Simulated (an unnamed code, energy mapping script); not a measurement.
# CrI2 monolayer: J from the energies of magnetic orders, part 2 of 3

Aim: the exchange couplings of CrI2 monolayer from the energies of a few collinear orders, and the ordering temperature that they give.

LDA with U = 0.88 eV on Cr d, ortho-atomic projectors; plane waves, U on orthogonalised atomic orbitals unless named otherwise, collinear spin, no spin–orbit coupling.

So far. Step 4 (Order 1: parallel, cell A of 6 atoms): The run ends ferromagnetic.

### 5. Order 2: compensated +−, cell A of 6 atoms

This order reverses 4 of the 6 neighbours at 4.10 Å, 4 of the 6 neighbours at 7.10 Å and 0 of the 6 neighbours at 8.20 Å, counted for an average magnetic atom.

input.yaml

```yaml
crystal:
  lattice:
    - [4.101191736, 0.0, 0.0]
    - [-4.101191736, 7.103472458, 0.0]
    - [0.0, 0.0, 18.25888]
  atoms:
    - { symbol: Cr, position: [0.666667, 0.1666665, 0.500291], spin: 3.0 }
    - { symbol: Cr, position: [0.666667, 0.6666665, 0.500291], spin: -3.0 }
    - { symbol: I, position: [3.33e-07, 0.499999834, 0.410759] }
    - { symbol: I, position: [3.33e-07, 0.999999834, 0.410759] }
    - { symbol: I, position: [0.333333667, 0.333333166, 0.589241] }
    - { symbol: I, position: [0.333333667, 0.833333166, 0.589241] }
magnetization:
  spin_polarized: true
kpoints:
  mp_grid: { grid: [10, 5, 1] }
hamiltonian:
  xc: lda
  hubbard:
    sites:
      - { species: Cr, l: d, u_eff: 0.88 }
      - { site: 0, l: d, u_eff: 0.88, starting_ns: [{ spin: up, occupation_matrix: cr1_major }, { spin: down, occupation_matrix: cr1_minor }] }
      - { site: 1, l: d, u_eff: 0.88, starting_ns: [{ spin: up, occupation_matrix: cr1_minor }, { spin: down, occupation_matrix: cr1_major }] }
    projectors: ortho-atomic
    occupation_matrices:
      cr1_major:
        matrix:
          - [0.99, 0.0, 0.0, 0.0, 0.0]
          - [0.0, 0.809, 0.0, 0.0, 0.124]
          - [0.0, 0.0, 0.809, 0.124, 0.0]
          - [0.0, 0.0, 0.124, 0.904, 0.0]
          - [0.0, 0.124, 0.0, 0.0, 0.904]
      cr1_minor:
        matrix:
          - [0.039, 0.0, 0.0, 0.0, 0.0]
          - [0.0, 0.111, 0.0, 0.0, -0.052]
          - [0.0, 0.0, 0.111, -0.052, 0.0]
          - [0.0, 0.0, -0.052, 0.077, 0.0]
          - [0.0, -0.052, 0.0, 0.0, 0.077]
scf:
  occupations: { method: fermi_dirac, width: 0.05 }
output:
  eigenvalues: true
  write_density: true
  write_potential: true
  elf: true
  volumetric_format: npy
```

Started as:

```
$ dft run input.yaml --threads 4 --pin off --max-ram 8192MiB --backend cpu --events-out ev --progress --plain --runs-dir out
```

Numbers of over 12 decimals in the logs are rounded to 6 here.

Output:

```text
[...]
Crystal: 6 atoms, lattice volume = 531.931 Å³
Basis set: ecut = 420 eV, 10391 PW (Γ)
Bands: 62, of which v1, the nominal top of the filled ones, is band 48 counted from 1 (47 counted from 0)
Symmetry: 2 space group operations
[...]
k-points: 18 of 50 (time reversal used)
[...]
Starting moments: Σ|m| = 6 μB on 2 of 6 sites
Starting magnetic order: antiferromagnet; a translation exchanges its spin sublattices: spin-degenerate at every k-point
[...]
SCF iter   1: F=—  HF=-36069.338715 eV  |F-HF|=—  |Δ(HF+E_count)|=         —  Δρ=1.75e-2 (↑1.75e-2 ↓1.75e-2)  dr2=6.32e0  dr2_m=3.88e-1  M=0.000 μB ∫|m|=7.664 μB  β_m=1.00  ethr=3.10e-3  ⟨swp⟩=9.4  Hψ=5304  notcnv=0  defer=36
[...]
SCF iter  16: F=-36068.792571 eV  HF=-36068.792571 eV  |F-HF|=2.24e-8  |Δ(HF+E_count)|=   3.64e-9  Δρ=8.83e-7 (↑8.83e-7 ↓8.83e-7)  dr2=2.29e-8  dr2_m=8.01e-10  M=0.000 μB ∫|m|=8.385 μB  ethr=1.15e-12  ⟨swp⟩=1.0  Hψ=3340  notcnv=0
SCF 1 converged in 16 iterations: F = -36068.792571 eV  dr2 = 2.29e-8
[...]
SCF converged after 16 iterations
[...]
Magnetization: 0.0000 μB (48.0000 up, 48.0000 down)
Absolute magnetization: 8.3870 μB (∫|ρ↑−ρ↓|, with the PAW one-centre terms)
[...]
Per-site moments (μB) at R_I (Å): [(3.704365, 1.184412), (-3.704365, 1.184412), (0.011788, 1.186897), (-0.011788, 1.186897), (-0.011500, 1.184412), (0.011500, 1.184412)]
Free energy (F): -36068.792571 eV
[...]
Internal energy: -36068.733755 eV  (E = F + TS)
E sigma→0 (E₀):  -36068.763163 eV
Entropy (-TS):   -0.058816 eV (-9.803 meV/atom)
Fermi energy:    -0.328239 eV
[...]
--- Specified on-site occupations, and those of the state reported ---
  electrons in the specified blocks: 9.6620 specified, 9.6750 found
[...]
--- Band table (eV; the first three rows and the last of 36) ---
  k-point 0 ↑: bands = [... 44 lower, -1.9362, -1.8072, -1.8061, -0.2123, -0.0995, 1.2734, 1.7173, 1.9567, ... 10 higher]
  k-point 1 ↑: bands = [... 44 lower, -2.1265, -1.7083, -1.6529, -0.2703, -0.1864, 1.2679, 1.8520, 1.9410, ... 10 higher]
  k-point 2 ↑: bands = [... 44 lower, -2.1354, -1.6715, -1.5904, -0.5150, -0.1446, 1.2582, 1.9123, 1.9770, ... 10 higher]
  k-point 17 ↓: bands = [... 44 lower, -1.9376, -1.8170, -1.6602, -0.5375, -0.2178, 1.6673, 1.7652, 1.9307, ... 10 higher]
Occupation matrices written to <dir>
```

The job ended after 36 s (4 threads of Arm Neoverse V2, shared host; peak memory 1.8 GiB).

Spin moment in the sphere by atom:

| atom | spin moment in the sphere (μB) |
| --- | --- |
| Cr1 | 3.70 |
| Cr2 | -3.70 |
| I3 | 0.01 |
| I4 | -0.01 |
| I5 | -0.01 |
| I6 | 0.01 |

The run ends antiferromagnetic, 8.12 meV a magnetic atom above the parallel order of its cell (energies taken at zero occupation width, not the printed F).

Spin density in the cb plane at fractional x = 0.333, with atoms of I within 0.2 Å of it.

Ten even steps from '0' (-0.078 e/Å³) to '9' (0.077 e/Å³), each cell a mean:
```
55555555555555554445566544455555555555555555
55555555555555555555555444455555555555555555
55555555555555555555555444555555555555555555
55555555555555555555445555444455555555555555
55555555555555555554444555444445555555555555
55555555555555554444433455444455555555555555
55555555555555544454321244445555555555555555
55555555555555555554310134455555555555555555
55555555555555555554310234555555555555555555
55555555555555555554332345555555555555555555
55555555555555555554444455544455555555555555
55555555555555554444444555444455555555555555
55555555555555544445555444455555555555555555
55555555555555554445555444555555555555555555
55555555555555555555555544555555555555555555
55555555555555555555677655555555555555555555
55555555555555555545689865555555555555555555
55555555555555554445689865544555555555555555
55555555555555544445678755445555555555555555
```
Columns run along c (18.3 Å), rows up along b (8.2 Å). Atoms in or near the plane, at fractional coordinates: I at (0.59, 0.33), I at (0.59, 0.83).

ELF in the cb plane at fractional x = 0.333, with atoms of I within 0.2 Å of it. It is the smooth field of the valence electrons, not physical close to the nuclei.

Ten even steps from '0' (0.00) to '9' (0.80), each cell a mean:
```
00000000000000134565212688889752000000000000
00000000000000001111014876679974100000000000
00000000000000000000015763358985200000000000
00000000000000000000015763368984100000000000
00000000000000001221114876689973100000000000
00000000000000135665312588888741000000000000
00000000000001468888521245654210000000000000
00000000000002579999621111100000000000000000
00000000000002478998521123332100000000000000
00000000000001256776411478887531000000000000
00000000000000012333113787789863100000000000
00000000000000000000015864469984100000000000
00000000000000000000015763458985200000000000
00000000000000000000015874479974100000000000
00000000000000023443213787789862000000000000
00000000000001357887421368887420000000000000
00000000000002478998521123321000000000000000
00000000000002579999621111110000000000000000
00000000000001368888521246664310000000000000
```
Columns run along c (18.3 Å), rows up along b (8.2 Å). Atoms in or near the plane, at fractional coordinates: I at (0.59, 0.33), I at (0.59, 0.83).

### 6. Parallel start in cell B (9 atoms)

The parallel order again, as the reference for this cell.

input.yaml

```yaml
crystal:
  lattice:
    - [0.0, 7.103472458, 0.0]
    - [-6.151787604, 10.655208687, 0.0]
    - [0.0, 0.0, 18.25888]
  atoms:
    - { symbol: Cr, position: [0.666667, 0.666666333, 0.500291], spin: 3.0 }
    - { symbol: Cr, position: [0.666667, 0.999999667, 0.500291], spin: 3.0 }
    - { symbol: Cr, position: [0.666667, 0.333333, 0.500291], spin: 3.0 }
    - { symbol: I, position: [3.33e-07, 0.333333, 0.410759] }
    - { symbol: I, position: [3.33e-07, 0.666666334, 0.410759] }
    - { symbol: I, position: [3.33e-07, 0.999999667, 0.410759] }
    - { symbol: I, position: [0.333333667, 0.999999666, 0.589241] }
    - { symbol: I, position: [0.333333667, 0.333333, 0.589241] }
    - { symbol: I, position: [0.333333667, 0.666666333, 0.589241] }
magnetization:
  spin_polarized: true
kpoints:
  mp_grid: { grid: [9, 9, 1] }
hamiltonian:
  xc: lda
  hubbard:
    sites:
      - { species: Cr, l: d, u_eff: 0.88 }
      - { site: 0, l: d, u_eff: 0.88, starting_ns: [{ spin: up, occupation_matrix: cr1_major }, { spin: down, occupation_matrix: cr1_minor }] }
      - { site: 1, l: d, u_eff: 0.88, starting_ns: [{ spin: up, occupation_matrix: cr1_major }, { spin: down, occupation_matrix: cr1_minor }] }
      - { site: 2, l: d, u_eff: 0.88, starting_ns: [{ spin: up, occupation_matrix: cr1_major }, { spin: down, occupation_matrix: cr1_minor }] }
    projectors: ortho-atomic
    occupation_matrices:
      cr1_major:
        matrix:
          - [0.99, 0.0, 0.0, 0.0, 0.0]
          - [0.0, 0.809, 0.0, 0.0, 0.124]
          - [0.0, 0.0, 0.809, 0.124, 0.0]
          - [0.0, 0.0, 0.124, 0.904, 0.0]
          - [0.0, 0.124, 0.0, 0.0, 0.904]
      cr1_minor:
        matrix:
          - [0.039, 0.0, 0.0, 0.0, 0.0]
          - [0.0, 0.111, 0.0, 0.0, -0.052]
          - [0.0, 0.0, 0.111, -0.052, 0.0]
          - [0.0, 0.0, -0.052, 0.077, 0.0]
          - [0.0, -0.052, 0.0, 0.0, 0.077]
scf:
  occupations: { method: fermi_dirac, width: 0.05 }
output:
  eigenvalues: true
```

Output:

```text
[...]
Crystal: 9 atoms, lattice volume = 797.896 Å³
Basis set: ecut = 420 eV, 15583 PW (Γ)
Bands: 92, of which v1, the nominal top of the filled ones, is band 72 counted from 1 (71 counted from 0)
Symmetry: 18 space group operations
[...]
k-points: 12 of 81 (time reversal used)
[...]
Starting moments: Σ|m| = 9 μB on 3 of 9 sites
[...]
k-point 1 ↑: bands = [... 68 lower, -1.9954, -1.8476, -1.7628, -1.7467, -1.7147, -1.6978, -1.6767, -0.5191, ... 16 higher]
  k-point 2 ↑: bands = [... 68 lower, -1.9479, -1.8318, -1.7972, -1.7298, -1.7250, -1.6518, -1.6056, -0.5789, ... 16 higher]
  k-point 11 ↓: bands = [... 68 lower, 1.1416, 2.0339, 2.0339, 2.0339, 2.1075, 2.1075, 2.1075, 2.3732, ... 16 higher]
Occupation matrices written to <dir>
[key lines of the parts left out:]
SCF converged after 14 iterations
Magnetization: 12.0000 μB (78.0000 up, 66.0000 down)
Free energy (F): -54103.219863 eV
Fermi energy:    -0.292199 eV
```

Wall time 94 s (4 threads); peak memory 2.7 GiB.

The run ends ferromagnetic. For each magnetic atom its energy differs from the parallel run of the first cell by -2.31 meV, an error that one common reference would have brought in.

### 7. Run 4 (uncompensated ++−; cell B, 9 atoms)

This order reverses 4 of the 6 neighbours at 4.10 Å, 0 of the 6 neighbours at 7.10 Å and 4 of the 6 neighbours at 8.20 Å, counted for an average magnetic atom.

Edit input.yaml of step 6 so:

```diff
@@ -8,3 +8,3 @@
     - { symbol: Cr, position: [0.666667, 0.999999667, 0.500291], spin: 3.0 }
-    - { symbol: Cr, position: [0.666667, 0.333333, 0.500291], spin: 3.0 }
+    - { symbol: Cr, position: [0.666667, 0.333333, 0.500291], spin: -3.0 }
     - { symbol: I, position: [3.33e-07, 0.333333, 0.410759] }
@@ -26,3 +26,3 @@
       - { site: 1, l: d, u_eff: 0.88, starting_ns: [{ spin: up, occupation_matrix: cr1_major }, { spin: down, occupation_matrix: cr1_minor }] }
-      - { site: 2, l: d, u_eff: 0.88, starting_ns: [{ spin: up, occupation_matrix: cr1_major }, { spin: down, occupation_matrix: cr1_minor }] }
+      - { site: 2, l: d, u_eff: 0.88, starting_ns: [{ spin: up, occupation_matrix: cr1_minor }, { spin: down, occupation_matrix: cr1_major }] }
     projectors: ortho-atomic
```

Output:

```text
[...]
Crystal: 9 atoms, lattice volume = 797.896 Å³
Basis set: ecut = 420 eV, 15583 PW (Γ)
Bands: 92, of which v1, the nominal top of the filled ones, is band 72 counted from 1 (71 counted from 0)
Symmetry: 6 space group operations
[...]
k-points: 12 of 81 (time reversal used)
[...]
Starting moments: Σ|m| = 9 μB on 3 of 9 sites
[...]
k-point 1 ↑: bands = [... 68 lower, -1.8020, -1.7575, -1.7321, -1.7114, -0.4481, -0.4291, -0.2290, -0.1672, ... 16 higher]
  k-point 2 ↑: bands = [... 68 lower, -1.7867, -1.7446, -1.6893, -1.6820, -0.4873, -0.4529, -0.2843, -0.1797, ... 16 higher]
  k-point 11 ↓: bands = [... 68 lower, -1.7438, -0.3172, -0.3172, 1.2878, 1.4793, 1.4793, 1.9890, 2.0476, ... 16 higher]
Occupation matrices written to <dir>
[key lines of the parts left out:]
SCF converged after 25 iterations
Magnetization: 3.9521 μB (73.9761 up, 70.0239 down)
Free energy (F): -54103.081068 eV
Fermi energy:    -0.344258 eV
```

Elapsed: 1.9 min, on 4 threads; peak memory 2.7 GiB; 7.3 min of CPU time.

The run ends ferrimagnetic, 54.14 meV a magnetic atom above the parallel order of its cell (energies taken at zero occupation width, not the printed F).

### 8. Parallel start in cell C (9 atoms)

A new cell needs its own zero of energy.

This run holds the same structure in another cell (a 7.103 → 4.101 Å, γ 30.0 → 120.0°).

input.yaml

```yaml
crystal:
  lattice:
    - [4.101191736, 0.0, 0.0]
    - [-6.151787604, 10.655208687, 0.0]
    - [0.0, 0.0, 18.25888]
  atoms:
    - { symbol: Cr, position: [0.666667, 0.111111, 0.500291], spin: 3.0 }
    - { symbol: Cr, position: [0.666667, 0.444444333, 0.500291], spin: 3.0 }
    - { symbol: Cr, position: [0.666667, 0.777777667, 0.500291], spin: 3.0 }
    - { symbol: I, position: [3.33e-07, 0.333333222, 0.410759] }
    - { symbol: I, position: [3.33e-07, 0.666666556, 0.410759] }
    - { symbol: I, position: [3.33e-07, 0.999999889, 0.410759] }
    - { symbol: I, position: [0.333333667, 0.222222111, 0.589241] }
    - { symbol: I, position: [0.333333667, 0.555555444, 0.589241] }
    - { symbol: I, position: [0.333333667, 0.888888778, 0.589241] }
magnetization:
  spin_polarized: true
kpoints:
  mp_grid: { grid: [9, 3, 1] }
hamiltonian:
  xc: lda
  hubbard:
    sites:
      - { species: Cr, l: d, u_eff: 0.88 }
      - { site: 0, l: d, u_eff: 0.88, starting_ns: [{ spin: up, occupation_matrix: cr1_major }, { spin: down, occupation_matrix: cr1_minor }] }
      - { site: 1, l: d, u_eff: 0.88, starting_ns: [{ spin: up, occupation_matrix: cr1_major }, { spin: down, occupation_matrix: cr1_minor }] }
      - { site: 2, l: d, u_eff: 0.88, starting_ns: [{ spin: up, occupation_matrix: cr1_major }, { spin: down, occupation_matrix: cr1_minor }] }
    projectors: ortho-atomic
    occupation_matrices:
      cr1_major:
        matrix:
          - [0.99, 0.0, 0.0, 0.0, 0.0]
          - [0.0, 0.809, 0.0, 0.0, 0.124]
          - [0.0, 0.0, 0.809, 0.124, 0.0]
          - [0.0, 0.0, 0.124, 0.904, 0.0]
          - [0.0, 0.124, 0.0, 0.0, 0.904]
      cr1_minor:
        matrix:
          - [0.039, 0.0, 0.0, 0.0, 0.0]
          - [0.0, 0.111, 0.0, 0.0, -0.052]
          - [0.0, 0.0, 0.111, -0.052, 0.0]
          - [0.0, 0.0, -0.052, 0.077, 0.0]
          - [0.0, -0.052, 0.0, 0.0, 0.077]
scf:
  occupations: { method: fermi_dirac, width: 0.05 }
output:
  eigenvalues: true
```

Output:

```text
[...]
Crystal: 9 atoms, lattice volume = 797.896 Å³
Basis set: ecut = 420 eV, 15569 PW (Γ)
Bands: 92, of which v1, the nominal top of the filled ones, is band 72 counted from 1 (71 counted from 0)
Symmetry: 6 space group operations
[...]
k-points: 10 of 27 (time reversal used)
[...]
Starting moments: Σ|m| = 9 μB on 3 of 9 sites
[...]
k-point 1 ↑: bands = [... 68 lower, -2.0889, -1.8681, -1.7627, -1.7513, -1.6714, -1.6271, -1.5736, -0.5858, ... 16 higher]
  k-point 2 ↑: bands = [... 68 lower, -2.0640, -1.8206, -1.7513, -1.6907, -1.6772, -1.6271, -1.6184, -0.4874, ... 16 higher]
  k-point 9 ↓: bands = [... 68 lower, 1.6763, 1.7683, 1.9745, 2.0354, 2.0354, 2.0402, 2.0402, 2.3005, ... 16 higher]
Occupation matrices written to <dir>
[key lines of the parts left out:]
SCF converged after 14 iterations
Magnetization: 12.0000 μB (78.0000 up, 66.0000 down)
Free energy (F): -54103.214521 eV
Fermi energy:    -0.297873 eV
```

It took 66 s on 4 threads; peak memory 2.4 GiB; 4.1 min of CPU time.

The run ends ferromagnetic. For each magnetic atom its energy differs from the parallel run of the first cell by 0.26 meV, an error that one common reference would have brought in.

### 9. Run 6 (uncompensated ++−; cell C, 9 atoms)

This order reverses 2.67 of the 6 neighbours at 4.10 Å, 4 of the 6 neighbours at 7.10 Å and 2.67 of the 6 neighbours at 8.20 Å, counted for an average magnetic atom.

Edit input.yaml of step 8 so:

```diff
@@ -8,3 +8,3 @@
     - { symbol: Cr, position: [0.666667, 0.444444333, 0.500291], spin: 3.0 }
-    - { symbol: Cr, position: [0.666667, 0.777777667, 0.500291], spin: 3.0 }
+    - { symbol: Cr, position: [0.666667, 0.777777667, 0.500291], spin: -3.0 }
     - { symbol: I, position: [3.33e-07, 0.333333222, 0.410759] }
@@ -26,3 +26,3 @@
       - { site: 1, l: d, u_eff: 0.88, starting_ns: [{ spin: up, occupation_matrix: cr1_major }, { spin: down, occupation_matrix: cr1_minor }] }
-      - { site: 2, l: d, u_eff: 0.88, starting_ns: [{ spin: up, occupation_matrix: cr1_major }, { spin: down, occupation_matrix: cr1_minor }] }
+      - { site: 2, l: d, u_eff: 0.88, starting_ns: [{ spin: up, occupation_matrix: cr1_minor }, { spin: down, occupation_matrix: cr1_major }] }
     projectors: ortho-atomic
```

Output:

```text
[...]
Crystal: 9 atoms, lattice volume = 797.896 Å³
Basis set: ecut = 420 eV, 15569 PW (Γ)
Bands: 92, of which v1, the nominal top of the filled ones, is band 72 counted from 1 (71 counted from 0)
Symmetry: 2 space group operations
[...]
k-points: 10 of 27 (time reversal used)
[...]
Starting moments: Σ|m| = 9 μB on 3 of 9 sites
[...]
k-point 1 ↑: bands = [... 68 lower, -1.7679, -1.7101, -1.6892, -1.6040, -0.4690, -0.2543, -0.1783, -0.1044, ... 16 higher]
  k-point 2 ↑: bands = [... 68 lower, -1.8511, -1.7161, -1.7105, -1.6428, -0.4348, -0.3596, -0.2993, -0.1483, ... 16 higher]
  k-point 9 ↓: bands = [... 68 lower, -1.7430, -0.3672, -0.2626, 1.3801, 1.4482, 1.8187, 1.9294, 1.9764, ... 16 higher]
Occupation matrices written to <dir>
[key lines of the parts left out:]
SCF converged after 34 iterations
Magnetization: 3.9741 μB (73.9871 up, 70.0129 down)
Free energy (F): -54103.117841 eV
Fermi energy:    -0.323880 eV
```

Elapsed: 1.8 min, on 4 threads; peak memory 2.4 GiB; 7 min of CPU time.

The run ends ferrimagnetic, 37.12 meV a magnetic atom above the parallel order of its cell (energies taken at zero occupation width, not the printed F).

(Continued in part 3 of 3.)

[Logs and program files are shortened in this print: banners, set-up blocks, solver, clock and traceback lines can be left out without a mark of their own.]

[Logs are printed without paths, hosts, clocks, repeated set-up lines and the standing remarks that a program may print on its own settings, such as how far it seeks lower states.]

[Hosts, paths, dates, database ids (printed as entryN), source tags and the programs' standing remarks are cut or masked in the printed files.]

[Where a cell is said to come from a database of computed structures, the database is the Materials Project.]
